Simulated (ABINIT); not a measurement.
## SiC (Moissanite 3C): heat capacity C_V against temperature, fitted and tested on a withheld row

System: SiC (Moissanite 3C), 1 Si and 1 C in the cell, space group F-43m. Cell as run: a = 3.097, b = 3.097, c = 3.097 Å, angles 60.0, 60.0, 60.0°, 2 atoms. From the study “SiC (Moissanite 3C): the gap against temperature”.

Method: DFT PBE, scalar-relativistic, plane waves, PseudoDojo stringent norm-conserving pseudopotentials (ABINIT 10.8.3). Settings shared by all rows: cutoff 37 Ha, 8×8×8 k-mesh, nonlocal form spherical harmonics, fixed occupations, 4×4×4 q-mesh, DOS mesh 18×18×18. Electron-phonon coupling alone, on the mass shell and without the expansion of the lattice, changes the 1.37 eV Kohn-Sham gap of SiC (Moissanite 3C) by -131 meV at 0 K and by -155 meV at 300 K, in the last sum; the other sums gave -116, -113 and -125 meV at 0 K. The base run prints -0.31 GPa, mostly the error of a finite basis; the relaxation, with a smoothed and higher cutoff, had brought the cell to rest. These are harmonic frequencies at zero temperature: anharmonic shifts and linewidths and thermal expansion are left out.

Harmonic thermodynamic functions per atom, summed over the density of states scaled to three modes an atom; melting is ignored.

Computed values, one withheld:

| temperature (K) | heat capacity C_V (J/mol-atom/K) |
| --- | --- |
| 0 | 0.00 |
| 50 | 0.26 |
| 100 | 2.27 |
| 200 | 8.45 |
| 300 | 13.76 |
| 400 | 17.29 |
| 500 | 19.52 |
| 600 | 20.94 |
| 700 | 21.89 |
| 800 | ? |
| 900 | 23.02 |
| 1000 | 23.36 |

What heat capacity C_V should the row at temperature = 800 K hold? Fit a suitable law to the other rows.

**Law.** At high temperature the harmonic heat capacity approaches 3R as C_V = 3R (1 − Θ²/20T²), a straight line in 1/T², with Θ the second-moment Debye temperature. Only rows above 0.85 × 3R are used. In symbols, C_V = c0 + c1 (10⁴/T²), with heat capacity C_V in J/mol-atom/K.

**Fit.** Least squares on 3 rows: the means are 0.0142513 for 10⁴/T² and 22.7567 for the value; the sums about the means are Sxx = 5.9609e-5 and Sxy = -0.00840249. So c1 = Sxy/Sxx = -140.961 and c0 = 22.7567 − c1 × 0.0142513 = 24.7655.

| temperature (K) | 10⁴/T² | computed | fit | computed − fit |
| --- | --- | --- | --- | --- |
| 700 | 0.020408 | 21.89 | 21.889 | 0.001 |
| 900 | 0.012346 | 23.02 | 23.025 | -0.005 |
| 1000 | 0.01 | 23.36 | 23.356 | 0.004 |

The intercept, 24.77, stands against 3R = 24.94 J/(mol K). From the slope, Θ = √(−20 × 10⁴ c1 / c0) = 1070 K. The 1/T⁴ term that the line leaves out flattens the slope, so this Θ is somewhat low.

**Prediction.** At temperature = 800 K, 10⁴/T² = 0.015625, so the law predicts 22.563 J/mol-atom/K. The computed value is 22.55 J/mol-atom/K, 0.013 below the prediction (0.1 % of it). The row lies between fitted rows, so this is an interpolation.

Wall times in the study that this comes from, which may hold more runs than are used here (ABINIT, PBE, SiC, 2 atoms, k-mesh 8×8×8, cutoff 37 Ha), on shared hosts:

| run | q-mesh | hardware | wall time |
| --- | --- | --- | --- |
| single point | – | 4 MPI ranks of Arm Neoverse V1 | 4.3 s |
| phonons by linear response | 4×4×4 | 4 MPI ranks of Arm Neoverse V1 | 15 min |
| phonon density of states | 4×4×4 | 1 thread of Arm Neoverse V1 | 6.6 s |

Each time is that of one step. Some steps read the files of earlier runs, which need not all be listed here.

[Hosts, paths, dates, database ids (printed as entryN), source tags and the programs' standing remarks are cut or masked in the printed files.]
